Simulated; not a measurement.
## The substitutional impurity Zr_Si in SiC (F-43m) at charge −1

Wanted: the geometry of Zr_Si at charge −1 in SiC (F-43m), and the states that it brings. We take a cell of 54 host atoms with 1 Si taken out and 1 Zr put in.

Main program and level: unnamed code; plane-wave PAW DFT, r2SCAN; relaxation and single points of a defect supercell at fixed charge in a uniform background.

## (1) Starting point

The cell holds 54 atoms: 26 Si, 27 C and 1 Zr. Its edges and angles: a = 9.242 Å, b = 9.242 Å, c = 9.242 Å, α = 60.0°, β = 60.0°, γ = 60.0°. It derives from SiC (space group F-43m). Nearest the centre at fractional (0.333, 0.667, 0.667): Zr35 at 0.00 Å, C30 at 1.89 Å, C34 at 1.89 Å, C36 at 1.89 Å, C18 at 1.89 Å, Si25 at 3.08 Å, Si23 at 3.08 Å, Si13 at 3.08 Å. The cell carries charge −1.

Known beforehand: the electronic dielectric constant, 7.06, and the static one, 10.43, computed on the host (DFPT, PBEsol, on the r2SCAN cell), and a cell off the functional's own equilibrium shifts the ionic part.

The cell's shortest repeat is 9.2 Å.

The run is spin-polarised, with the moment locked to 1 μB.

## (2) Relaxation, r2SCAN

Random displacements of about 0.05 Å break the site symmetry at the start, so that the relaxation can reach a distorted minimum if there is one. Forces are taken on a 2×2×2 shifted mesh. The cell holds 1 electron more than the neutral one, with a uniform background that keeps it neutral on the whole. The electron count is odd, so at least one spin is unpaired; this run locks the moment at 1 μB.

qm1_M1.relax/input.yaml reads:

```yaml
crystal:
  lattice:
    - [0.0, 6.53488873, 6.53488873]
    - [6.53488873, 0.0, 6.53488873]
    - [6.53488873, 6.53488873, 0.0]
  atoms:
    - { symbol: Si, position: [0.0, 0.0, 0.0] }
    - { symbol: C, position: [0.08333333, 0.08333333, 0.08333333] }
    - { symbol: Si, position: [0.0, 0.0, 0.33333333] }
    - { symbol: C, position: [0.08333333, 0.08333333, 0.41666667] }
    - { symbol: Si, position: [0.0, 0.0, 0.66666667] }
    - { symbol: C, position: [0.08333333, 0.08333333, 0.75] }
    - { symbol: Si, position: [0.0, 0.33333333, 0.0] }
    - { symbol: C, position: [0.08333333, 0.41666667, 0.08333333] }
    - { symbol: Si, position: [0.0, 0.33333333, 0.33333333] }
    - { symbol: C, position: [0.08333333, 0.41666667, 0.41666667] }
    - { symbol: Si, position: [0.0, 0.33333333, 0.66666667] }
    - { symbol: C, position: [0.08333333, 0.41666667, 0.75] }
    - { symbol: Si, position: [0.0, 0.66666667, 0.0] }
    - { symbol: C, position: [0.08333333, 0.75, 0.08333333] }
    - { symbol: Si, position: [0.0, 0.66666667, 0.33333333] }
    - { symbol: C, position: [0.08333333, 0.75, 0.41666667] }
    - { symbol: Si, position: [0.0, 0.66666667, 0.66666667] }
    - { symbol: C, position: [0.08333333, 0.75, 0.75] }
    - { symbol: Si, position: [0.33333333, 0.0, 0.0] }
    - { symbol: C, position: [0.41666667, 0.08333333, 0.08333333] }
    - { symbol: Si, position: [0.33333333, 0.0, 0.33333333] }
    - { symbol: C, position: [0.41666667, 0.08333333, 0.41666667] }
    - { symbol: Si, position: [0.33333333, 0.0, 0.66666667] }
    - { symbol: C, position: [0.41666667, 0.08333333, 0.75] }
    - { symbol: Si, position: [0.33333333, 0.33333333, 0.0] }
    - { symbol: C, position: [0.41666667, 0.41666667, 0.08333333] }
    - { symbol: Si, position: [0.33333333, 0.33333333, 0.33333333] }
    - { symbol: C, position: [0.41666667, 0.41666667, 0.41666667] }
    - { symbol: Si, position: [0.33333333, 0.33333333, 0.66666667] }
    - { symbol: C, position: [0.41666667, 0.41666667, 0.75] }
    - { symbol: Si, position: [0.33333333, 0.66666667, 0.0] }
    - { symbol: C, position: [0.41666667, 0.75, 0.08333333] }
    - { symbol: Si, position: [0.33333333, 0.66666667, 0.33333333] }
    - { symbol: C, position: [0.41666667, 0.75, 0.41666667] }
    - { symbol: Zr, position: [0.33333333, 0.66666667, 0.66666667] }
    - { symbol: C, position: [0.41666667, 0.75, 0.75] }
    - { symbol: Si, position: [0.66666667, 0.0, 0.0] }
    - { symbol: C, position: [0.75, 0.08333333, 0.08333333] }
    - { symbol: Si, position: [0.66666667, 0.0, 0.33333333] }
    - { symbol: C, position: [0.75, 0.08333333, 0.41666667] }
    - { symbol: Si, position: [0.66666667, 0.0, 0.66666667] }
    - { symbol: C, position: [0.75, 0.08333333, 0.75] }
    - { symbol: Si, position: [0.66666667, 0.33333333, 0.0] }
    - { symbol: C, position: [0.75, 0.41666667, 0.08333333] }
    - { symbol: Si, position: [0.66666667, 0.33333333, 0.33333333] }
    - { symbol: C, position: [0.75, 0.41666667, 0.41666667] }
    - { symbol: Si, position: [0.66666667, 0.33333333, 0.66666667] }
    - { symbol: C, position: [0.75, 0.41666667, 0.75] }
    - { symbol: Si, position: [0.66666667, 0.66666667, 0.0] }
    - { symbol: C, position: [0.75, 0.75, 0.08333333] }
    - { symbol: Si, position: [0.66666667, 0.66666667, 0.33333333] }
    - { symbol: C, position: [0.75, 0.75, 0.41666667] }
    - { symbol: Si, position: [0.66666667, 0.66666667, 0.66666667] }
    - { symbol: C, position: [0.75, 0.75, 0.75] }
  host:
    repeats: [3, 3, 3]
    atoms:
      - { symbol: Si, position: [0.0, 0.0, 0.0] }
      - { symbol: C, position: [0.25, 0.25, 0.25] }
total_charge: -1
basis:
  ecutwfc: 500
  xc_grid: 2
hamiltonian:
  xc: r2scan
  pseudopotentials: { kind: paw, paw: { folder: soft_1 } }
kpoints:
  mp_grid: { grid: [2, 2, 2], shift: [0.5, 0.5, 0.5] }
magnetization:
  spin_polarized: true
  initial_magnetization: 1
  spin_locking: { lock_magnetization: hard }
scf:
  occupations: { method: fixed }
  max_iter: 100
output:
  forces: true
  charged_corrections:
    epsilon: 7.06
    static_epsilon: 10.43
    defect_position: [0.333333, 0.666667, 0.666667]
relax:
  f_tol: 0.02
  max_steps: 80
  random_displacement: { amplitude: 0.05, seed: 3150 }
checkpoint:
  write: "../qm1_M1.relax.run"
  compress: false
  write_wavefunctions: true
  write_every: 100000
```

Run with:

```console
$ dft run input.yaml --threads 4 --pin off --max-ram 7536MiB --backend cpu --events-out ev --progress --plain --runs-dir out
```

Numbers of over 12 decimals in the logs are rounded to 6 here.

What it wrote:

```text
[... repeated set-up lines and file paths are left out, and long positions are rounded to six places ...]
Warning: This run holds its total moment fixed (magnetization.spin_locking.lock_magnetization: hard) and mixes its density by anderson or broyden (scf.mixing.algorithm, typed or taken by auto). [...]
Engine: dft, aarch64-unknown-linux-gnu
Pseudopotentials: kind: paw
Pseudopotential: Si, paw, valence charge 4, recommended cutoff 500 eV (meta_gga), soft_1/Si.paw
Pseudopotential: C, paw, valence charge 4, recommended cutoff 500 eV (meta_gga), soft_1/C.paw
Pseudopotential: Zr, paw, valence charge 12, recommended cutoff 500 eV (meta_gga), soft_1/Zr.paw
Functional definition: r2SCAN
  parameter k0 = 0.174
  parameter k1 = 0.065
  parameter a1 = 4.9479
  exchange = r2scan_x(k0 = k0, k1 = k1, a1 = a1)
  correlation = r2scan_c
Crystal: 54 atoms, lattice volume = 558.142 Å³
Basis set: ecut = 500 eV, 14163 PW (Γ), exchange–correlation on 144×144×144 points (8 copies of the dense FFT grid, shifted against one another)
Bands: 167, of which v1, the nominal top of the filled ones, is band 113 counted from 1 (112 counted from 0)
Symmetry: 1 space group operations
k-points: 4 of 8 (time reversal used)
Non-local potential: Si, projectors of the file, l = 0: 2, l = 1: 2, l = 2: 1
Non-local potential: C, projectors of the file, l = 0: 2, l = 1: 2, l = 2: 1
Non-local potential: Zr, projectors of the file, l = 0: 3, l = 1: 2, l = 2: 2, l = 3: 1
PAW form: soft (Blöchl's): semilocal exchange-correlation on the pseudo side does not see the compensation charge
PAW frozen core: Si, regenerated for the run's functional (the file was generated under x = pbe(κ = 0.804, μ = 0.219515), c = pbe(β = 0.066725))
PAW frozen core: C, regenerated for the run's functional (the file was generated under x = pbe(κ = 0.804, μ = 0.219515), c = pbe(β = 0.066725))
PAW frozen core: Zr, regenerated for the run's functional (the file was generated under x = pbe(κ = 0.804, μ = 0.219515), c = pbe(β = 0.066725))
PAW one-centre angular grid: Si, 302 points (default); XC on 160 Gauss nodes
PAW one-centre angular grid: C, 302 points (default); XC on 219 of its mesh's 2255 points in the sphere
PAW one-centre angular grid: Zr, 590 points (default); XC on 160 Gauss nodes
Initial density: superposition of atomic densities (chi_scale 0.1, normalization cell, long waves kept (reshape's long-wave potential 0.19 eV rms))
Starting moments: Σ|m| = 1 μB on 54 of 54 sites
Initial wavefunctions: pseudopotential atomic-orbital guess
Functional: x = r2scan, c = r2scan; τ floored in thin density (d = 2e-4 eV/Å³)
SCF iter   1: F=—  HF=-27645.093573 eV  |F-HF|=—  |Δ(HF+E_count)|=         —  Δρ=7.32e-2 (↑7.32e-2 ↓7.30e-2)  dr2=1.69e2  dr2_τ=4.01e0  dr2_m=1.03e-1  M=1.000 μB ∫|m|=1.002 μB  β_m=1.20  ethr=3.10e-3  ⟨swp⟩=4.8  Hψ=4608  notcnv=0  defer=416
preconditioner: auto → Resta (q_TF=auto, 2.345 Å⁻¹)  ε∞=4.0  [insulator: Δε(μ)=0.212 eV  Ē_g=13.413 eV  n_scr=112 (ndim 8)  ℏωp=23.2 eV  f_vac=0.000  ε∞_Penn≈4.0]
spin=Collinear: Resta preconditioning applied to the charge; magnetization (m = ρ↑ − ρ↓) channel mixes plain (no charge-response kernel on spin).
SCF iter   2: F=—  HF=-27613.042999 eV  |F-HF|=—  |Δ(HF+E_count)|=    3.21e1  Δρ=4.34e-2 (↑4.25e-2 ↓4.34e-2)  dr2=5.37e1  dr2_τ=2.18e-1  dr2_m=6.58e-2  M=1.000 μB ∫|m|=1.043 μB  β_m=1.20  ethr=3.10e-3  ⟨swp⟩=3.0  Hψ=2394  notcnv=0  defer=405  κ⁻¹=1.0e0(r=1)
SCF iter   3: F=—  HF=-27602.797620 eV  |F-HF|=—  |Δ(HF+E_count)|=    1.02e1  Δρ=1.65e-2 (↑1.65e-2 ↓1.65e-2)  dr2=4.31e0  dr2_τ=2.60e-2  dr2_m=4.71e-2  M=1.000 μB ∫|m|=1.116 μB  β_m=1.20  ethr=3.10e-3  ⟨swp⟩=3.5  Hψ=2719  notcnv=0  defer=412  κ⁻¹=6.7e-2(r=2)
SCF iter   4: F=—  HF=-27603.234259 eV  |F-HF|=—  |Δ(HF+E_count)|=   4.37e-1  Δρ=1.09e-2 (↑1.09e-2 ↓1.08e-2)  dr2=1.47e0  dr2_τ=8.22e-3  dr2_m=1.51e-3  M=1.000 μB ∫|m|=1.055 μB  β_m=1.20  ethr=1.92e-3  ⟨swp⟩=3.0  Hψ=1962  notcnv=0  defer=416  κ⁻¹=4.3e-3(r=3)
SCF iter   5: F=—  HF=-27603.464663 eV  |F-HF|=—  |Δ(HF+E_count)|=   2.30e-1  Δρ=2.91e-3 (↑2.83e-3 ↓2.91e-3)  dr2=1.22e-1  dr2_τ=1.64e-3  dr2_m=1.95e-3  M=1.000 μB ∫|m|=1.034 μB  β_m=1.20  ethr=6.55e-4  ⟨swp⟩=2.6  Hψ=1410  notcnv=0  defer=417  κ⁻¹=1.3e-3(r=4)
SCF iter   6: F=—  HF=-27603.500712 eV  |F-HF|=—  |Δ(HF+E_count)|=   3.60e-2  Δρ=9.14e-4 (↑8.60e-4 ↓9.14e-4)  dr2=1.43e-2  dr2_τ=1.06e-4  dr2_m=5.41e-5  M=1.000 μB ∫|m|=1.038 μB  β_m=1.20  ethr=5.41e-5  ⟨swp⟩=2.5  Hψ=2085  notcnv=0  defer=420  κ⁻¹=1.4e-4(r=5)
SCF iter   7: F=—  HF=-27603.501703 eV  |F-HF|=—  |Δ(HF+E_count)|=   9.91e-4  Δρ=5.04e-4 (↑5.04e-4 ↓4.79e-4)  dr2=3.05e-3  dr2_τ=3.06e-5  dr2_m=2.03e-5  M=1.000 μB ∫|m|=1.041 μB  β_m=1.20  ethr=6.37e-6  ⟨swp⟩=2.2  Hψ=1628  notcnv=0  defer=420  κ⁻¹=3.7e-5(r=6)
SCF iter   8: F=—  HF=-27603.502296 eV  |F-HF|=—  |Δ(HF+E_count)|=   5.93e-4  Δρ=2.81e-4 (↑2.76e-4 ↓2.81e-4)  dr2=9.01e-4  dr2_τ=7.34e-6  dr2_m=1.31e-6  M=1.000 μB ∫|m|=1.041 μB  β_m=1.20  ethr=1.35e-6  ⟨swp⟩=2.5  Hψ=1927  notcnv=0  defer=420  κ⁻¹=2.7e-6(r=7)
SCF iter   9: F=—  HF=-27603.502685 eV  |F-HF|=—  |Δ(HF+E_count)|=   3.89e-4  Δρ=8.00e-5 (↑8.00e-5 ↓7.47e-5)  dr2=7.63e-5  dr2_τ=7.66e-7  dr2_m=1.45e-6  M=1.000 μB ∫|m|=1.040 μB  β_m=1.20  ethr=4.00e-7  ⟨swp⟩=2.4  Hψ=1811  notcnv=0  defer=420  κ⁻¹=7.0e-7(r=8)
SCF iter  10: F=—  HF=-27603.502742 eV  |F-HF|=—  |Δ(HF+E_count)|=   5.66e-5  Δρ=2.19e-5 (↑2.19e-5 ↓2.13e-5)  dr2=7.32e-6  dr2_τ=5.44e-8  dr2_m=2.11e-7  M=1.000 μB ∫|m|=1.040 μB  β_m=1.20  ethr=4.44e-9  ⟨swp⟩=3.0  Hψ=4794  notcnv=0  κ⁻¹=1.6e-7(r=8)
SCF iter  11: F=-27603.502738 eV  HF=-27603.502740 eV  |F-HF|=1.36e-6  |Δ(HF+E_count)|=   2.42e-6  Δρ=1.31e-5 (↑1.23e-5 ↓1.31e-5)  dr2=2.40e-6  dr2_τ=1.44e-8  dr2_m=2.21e-8  M=1.000 μB ∫|m|=1.040 μB  ethr=3.25e-9  ⟨swp⟩=3.5  Hψ=3187  notcnv=0
SCF 1 converged in 11 iterations: F = -27603.502738 eV  dr2 = 2.40e-6
  greatest PAW one-centre occupation: 1.008 electrons in one spin orbital (limit 2), on the Zr atom at site 34 (counted from 0), in its partial waves of l = 0
relax step   1: F+E_penalty+E_count = -27603.50273832 eV  Δ(F+E_penalty+E_count) = +0.000e0 eV  max|allowed force component| = 5.095e0 eV/Å  Δτ_max = 0.0000 Å  (11 SCF iters, dr2 threshold 1.00e-5 eV, accepted)
[... the SCF cycles and remarks between the steps are left out from here to the last step ...]
relax step   2: F+E_penalty+E_count = -27607.00731056 eV  Δ(F+E_penalty+E_count) = -3.505e0 eV  max|allowed force component| = 1.277e0 eV/Å  Δτ_max = 0.1745 Å  (8 SCF iters, dr2 threshold 1.00e-4 eV, accepted)
relax step   3: F+E_penalty+E_count = -27607.60378098 eV  Δ(F+E_penalty+E_count) = -5.965e-1 eV  max|allowed force component| = 9.921e-2 eV/Å  Δτ_max = 0.0473 Å  (7 SCF iters, dr2 threshold 1.00e-4 eV, accepted)
relax step   4: F+E_penalty+E_count = -27607.60553236 eV  Δ(F+E_penalty+E_count) = -1.751e-3 eV  max|allowed force component| = 1.117e-1 eV/Å  Δτ_max = 0.0182 Å  (7 SCF iters, dr2 threshold 6.15e-7 eV, accepted)
relax step   5: F+E_penalty+E_count = -27607.60703166 eV  Δ(F+E_penalty+E_count) = -1.499e-3 eV  max|allowed force component| = 1.742e-2 eV/Å  Δτ_max = 0.0098 Å  (6 SCF iters, dr2 threshold 7.79e-7 eV, accepted)
iter 1 solved again at ethr=2.56e-10 eV; its pass at ethr=3.10e-3 eV (dr2=5.76e-7 eV) is discarded
SCF iter   1: F=—  HF=-27607.607032 eV  |F-HF|=—  |Δ(HF+E_count)|=         —  Δρ=6.29e-6 (↑6.26e-6 ↓6.29e-6)  dr2=5.76e-7  dr2_τ=4.47e-9  dr2_m=6.35e-10  M=1.000 μB ∫|m|=1.039 μB  β_m=1.20  ethr=2.56e-10  ⟨swp⟩=1.0  Hψ=3144  notcnv=0  defer=380
SCF iter   2: F=—  HF=-27607.607032 eV  |F-HF|=—  |Δ(HF+E_count)|=   4.90e-8  Δρ=4.60e-6 (↑4.60e-6 ↓4.60e-6)  dr2=3.05e-7  dr2_τ=1.97e-9  dr2_m=1.63e-11  M=1.000 μB ∫|m|=1.039 μB  β_m=1.20  ethr=2.56e-10  ⟨swp⟩=1.0  Hψ=956  notcnv=0  defer=380  κ⁻¹=1.0e0(r=1)
SCF iter   3: F=-27607.607032 eV  HF=-27607.607032 eV  |F-HF|=8.10e-9  |Δ(HF+E_count)|=   9.35e-8  Δρ=9.26e-7 (↑9.19e-7 ↓9.26e-7)  dr2=1.83e-8  dr2_τ=1.68e-10  dr2_m=9.93e-11  M=1.000 μB ∫|m|=1.039 μB  ethr=4.44e-11  ⟨swp⟩=3.0  Hψ=4124  notcnv=0
SCF 6 converged in 3 iterations: F = -27607.607032 eV  dr2 = 1.83e-8
relax step   6: F+E_penalty+E_count = -27607.60703178 eV  Δ(F+E_penalty+E_count) = -1.137e-7 eV  max|allowed force component| = 1.748e-2 eV/Å  Δτ_max = 0.0000 Å  (3 SCF iters, accepted)
NSCF: frozen V_eff on 4 k-points
the band table was solved once a step of the walk had ended and its energy, with any forces and stress, was formed, with the checks that follow a solve (7714 applications of the Hamiltonian). They found nothing against the state; [...]
iter 1 solved again at ethr=8.13e-12 eV; its pass at ethr=3.10e-3 eV (dr2=1.83e-8 eV) is discarded
SCF iter   1: F=—  HF=-27607.607032 eV  |F-HF|=—  |Δ(HF+E_count)|=         —  Δρ=9.27e-7 (↑9.19e-7 ↓9.27e-7)  dr2=1.83e-8  dr2_τ=1.68e-10  dr2_m=9.93e-11  M=1.000 μB ∫|m|=1.039 μB  β_m=1.20  ethr=8.13e-12  ⟨swp⟩=1.0  Hψ=3736  notcnv=0
SCF iter   2: F=-27607.607032 eV  HF=-27607.607032 eV  |F-HF|=5.31e-9  |Δ(HF+E_count)|=   4.23e-9  Δρ=7.16e-7 (↑7.16e-7 ↓7.13e-7)  dr2=1.11e-8  dr2_τ=5.00e-11  dr2_m=3.69e-12  M=1.000 μB ∫|m|=1.039 μB  ethr=8.12e-12  ⟨swp⟩=2.0  Hψ=2268  notcnv=0
SCF 7 converged in 2 iterations: F = -27607.607032 eV  dr2 = 1.11e-8
NSCF: frozen V_eff on 4 k-points
the band table was solved once a step of the walk had ended and its energy, with any forces and stress, was formed, with the checks that follow a solve (4972 applications of the Hamiltonian). They found nothing against the state; [...]
SCF converged after 2 iterations
Stability not checked: this state was not tested for a lower state beside it, because the mixer in use, unlike msr1, does not test its closes by its own steps (another_mixer; see scf.mixing.algorithm and scf.lower_state_search)
Magnetization: 1.0000 μB (113.0000 up, 112.0000 down)
Absolute magnetization: 1.0430 μB (∫|ρ↑−ρ↓|, with the PAW one-centre terms)
Spin contamination: 0.0010 ħ² per cell (⟨S²⟩ above its minimum at these occupations)
Per-site moments (μB) at R_I (Å): [(0.00374353, 0.778208), (0.000888463, 0.777814), (0.00377719, 0.777814), [... 51 left out ...]
Free energy (F): -27607.607032 eV
Harris-Foulkes:  -27607.607032 eV  (|F-HF|=5.31e-9)
Internal energy: -27607.607032 eV  (E = F + TS)
E sigma→0 (E₀):  -27607.607032 eV
Fermi energy:    12.123484 (↑ 12.374359, ↓ 9.593161) eV
--- Per-component energies (eV) ---
  E_band       = 607.783148
  E_kinetic    = 3926.470499
  E_local      = -3404.225208  (includes V_loc(G=0)·N_el)
  E_nonlocal   = 1248.907702
  E_hartree    = 1192.636182
  E_xc         = -2852.279900
  E_vxc        = -3356.859658  (∫ρ·V_xc dr)
  E_paw        = -19203.915722  (= ΣΔE_a)
  E_vpaw       = -351.019182  (= ΣTr[D̂ρ^β])
  E_aug_tail   = 0.000367  (compensation charges beyond the density's cutoff)
  E_vtau       = 159.236637  (kinetic-family band-sum trace: ∫τ·v_τ [+ j·A + Jᵃ·Aᵃ] dr)
  E_ewald      = -8512.380054
  E_core_change = -2.820897  (= ΣΔE_core)
  E_smearing   = -0.000000  (= −TS)
  E_closure    = -0.000000  (closes the sum)
  E_deformation_potential = -18.551004  (in the stress; not in F)
  Σ components = -27607.607032   (vs F -27607.607032, Δ=0.00e0)
--- Forces (eV/Å), atoms counted from 1 ---
  atom   1  Si    -0.00707338    -0.00143598    -0.00060851
  atom   2  C      0.00082407    -0.00199173     0.00012109
  [... 2 atoms left out ...]
  atom   5  Si    -0.00266826     0.00781040    -0.00420767
  [... 7 atoms left out ...]
  atom  13  Si     0.00052954    -0.00099006     0.00732924
  [... 4 atoms left out ...]
  atom  18  C      0.00796669     0.00548958     0.00256423
  [... 4 atoms left out ...]
  atom  23  Si    -0.00730819    -0.00325746    -0.00640814
  [... 6 atoms left out ...]
  atom  30  C      0.01751064    -0.00246564    -0.00043721
  atom  31  Si    -0.00655335    -0.01153457    -0.00187991
  [... 2 atoms left out ...]
  atom  34  C      0.01300547     0.00890011     0.00209322
  atom  35  Zr     0.00002252     0.00601344     0.00684579
  atom  36  C      0.00720492     0.00503384    -0.00967624
  [... 16 atoms left out ...]
  atom  53  Si     0.00052383    -0.00777846    -0.00982297
  [... 1 atom left out ...]
  max |Σ_I F_I| component: 4.69e-3 eV/Å
--- Charged-cell corrections in eV (Makov–Payne, q = -1.000 e, ε = 10.430) ---
  F (periodic)     = -27607.607032  (uncorrected; the corrections below are reported, never added to it)
  E_corr1          = +0.242156  (monopole, q²α_M/2εL)
  F Makov-Payne    = -27607.364876  (F + E_corr1; no measured alignment; for a localised charge, not one spread in a band: unchecked)
  no potential alignment in this run, which stands beside a crystal: run the host's input off dft write-host-input, and read the two finished runs by dft place-levels (neither reads a slab, a wire or a sheet, whose cell leaves a vacuum)
--- Band table (eV; the first three rows and the last of 8) ---
  k-point 0 ↑: bands = ["-39.0081", "-16.6625", "-16.6623", "-16.6566", [... 159 left out ...] "18.4264", "18.4267", "18.5936", "18.8739"]
  k-point 1 ↑: bands = ["-39.0081", "-16.6626", "-16.6623", "-16.6566", [... 159 left out ...] "18.3081", "18.3443", "18.4215", "18.5081"]
  [... further k-points left out ...]
--- Relaxed structure (6 steps of the walk, 6 accepted, 0 SCFs on fresh bases) ---
  F+E_penalty+E_count = -27607.60703178 eV   max|allowed force component| = 1.748e-2 eV/Å
  atoms:
    - { symbol: Si, position: [-0.000486, -0.000911, 0.001164] }
    - { symbol: C, position: [0.083116, 0.082306, 0.084385] }
    [... 2 atoms left out ...]
    - { symbol: Si, position: [-0.003858, 0.001284, 0.668347] }
    [... 7 atoms left out ...]
    - { symbol: Si, position: [-0.003859, 0.666297, 0.003318] }
    [... 4 atoms left out ...]
    - { symbol: C, position: [0.055566, 0.758110, 0.760134] }
    [... 4 atoms left out ...]
    - { symbol: Si, position: [0.333436, 0.001509, 0.668485] }
    [... 6 atoms left out ...]
    - { symbol: C, position: [0.425187, 0.388532, 0.760095] }
    - { symbol: Si, position: [0.333461, 0.666417, 0.003577] }
    [... 2 atoms left out ...]
    - { symbol: C, position: [0.425091, 0.758024, 0.390701] }
    - { symbol: Zr, position: [0.333152, 0.666184, 0.668369] }
    - { symbol: C, position: [0.425654, 0.758593, 0.760571] }
    [... 16 atoms left out ...]
    - { symbol: Si, position: [0.668567, 0.666413, 0.668469] }
    [... 1 atom left out ...]
```

Elapsed: 5.7 min, on 4 threads of Arm Neoverse V1, shared host; peak memory 3.3 GiB; 22 min of CPU time.

The steps of the relaxation:

| step | energy less that of the first step (eV) | largest force component (eV/Å) |
| --- | --- | --- |
| 1 | 0.0000 | 5.0950 |
| 2 | -3.5046 | 1.2769 |
| 3 | -4.1010 | 0.0992 |
| 4 | -4.1028 | 0.1117 |
| 5 | -4.1043 | 0.0174 |
| 6 | -4.1043 | 0.0175 |

The atoms that moved most (Å, from the sites as typed, ahead of the random displacement, the mean shift of all atoms taken out):

| atom | dx | dy | dz | length |
| --- | --- | --- | --- | --- |
| C36 | 0.123 | 0.124 | 0.124 | 0.214 |
| C30 | -0.120 | 0.117 | -0.119 | 0.206 |
| C18 | 0.117 | -0.119 | -0.119 | 0.205 |
| C34 | -0.119 | -0.119 | 0.117 | 0.205 |
| Si53 | 0.008 | 0.020 | 0.020 | 0.030 |
| Si31 | 0.020 | 0.020 | 0.009 | 0.030 |
| Si23 | 0.020 | 0.008 | 0.020 | 0.029 |
| Si5 | 0.018 | -0.018 | -0.007 | 0.026 |

The largest force component ends at 0.0175 eV/Å, within the tolerance of 0.02 eV/Å. The energy fell by 4.10 eV, counted from the randomly displaced start.

Neighbours of Zr35 at the end:

| atom | distance (Å) |
| --- | --- |
| C36 | 2.091 |
| C18 | 2.095 |
| C30 | 2.095 |
| C34 | 2.095 |
| Si31 | 3.100 |
| Si23 | 3.101 |
| Si53 | 3.101 |
| Si25 | 3.105 |
| Si13 | 3.105 |
| Si5 | 3.106 |
| Si21 | 3.106 |
| Si47 | 3.106 |
| Si51 | 3.106 |
| Si17 | 3.111 |
| Si33 | 3.111 |
| Si29 | 3.111 |

(Continued in part 2 of 2.)

[Logs are printed without paths, hosts, clocks, repeated set-up lines and the standing remarks that a program may print on its own settings, such as how far it seeks lower states.]

[Hosts, paths, dates, database ids (printed as entryN), source tags and the programs' standing remarks are cut or masked in the printed files.]

[A defect's name tells the site on which it was built; relaxed atoms can leave that site.]

[For some hosts the program warned that the k-mesh of the response run may be too coarse for force constants and the static dielectric constant; such warnings are not shown here.]
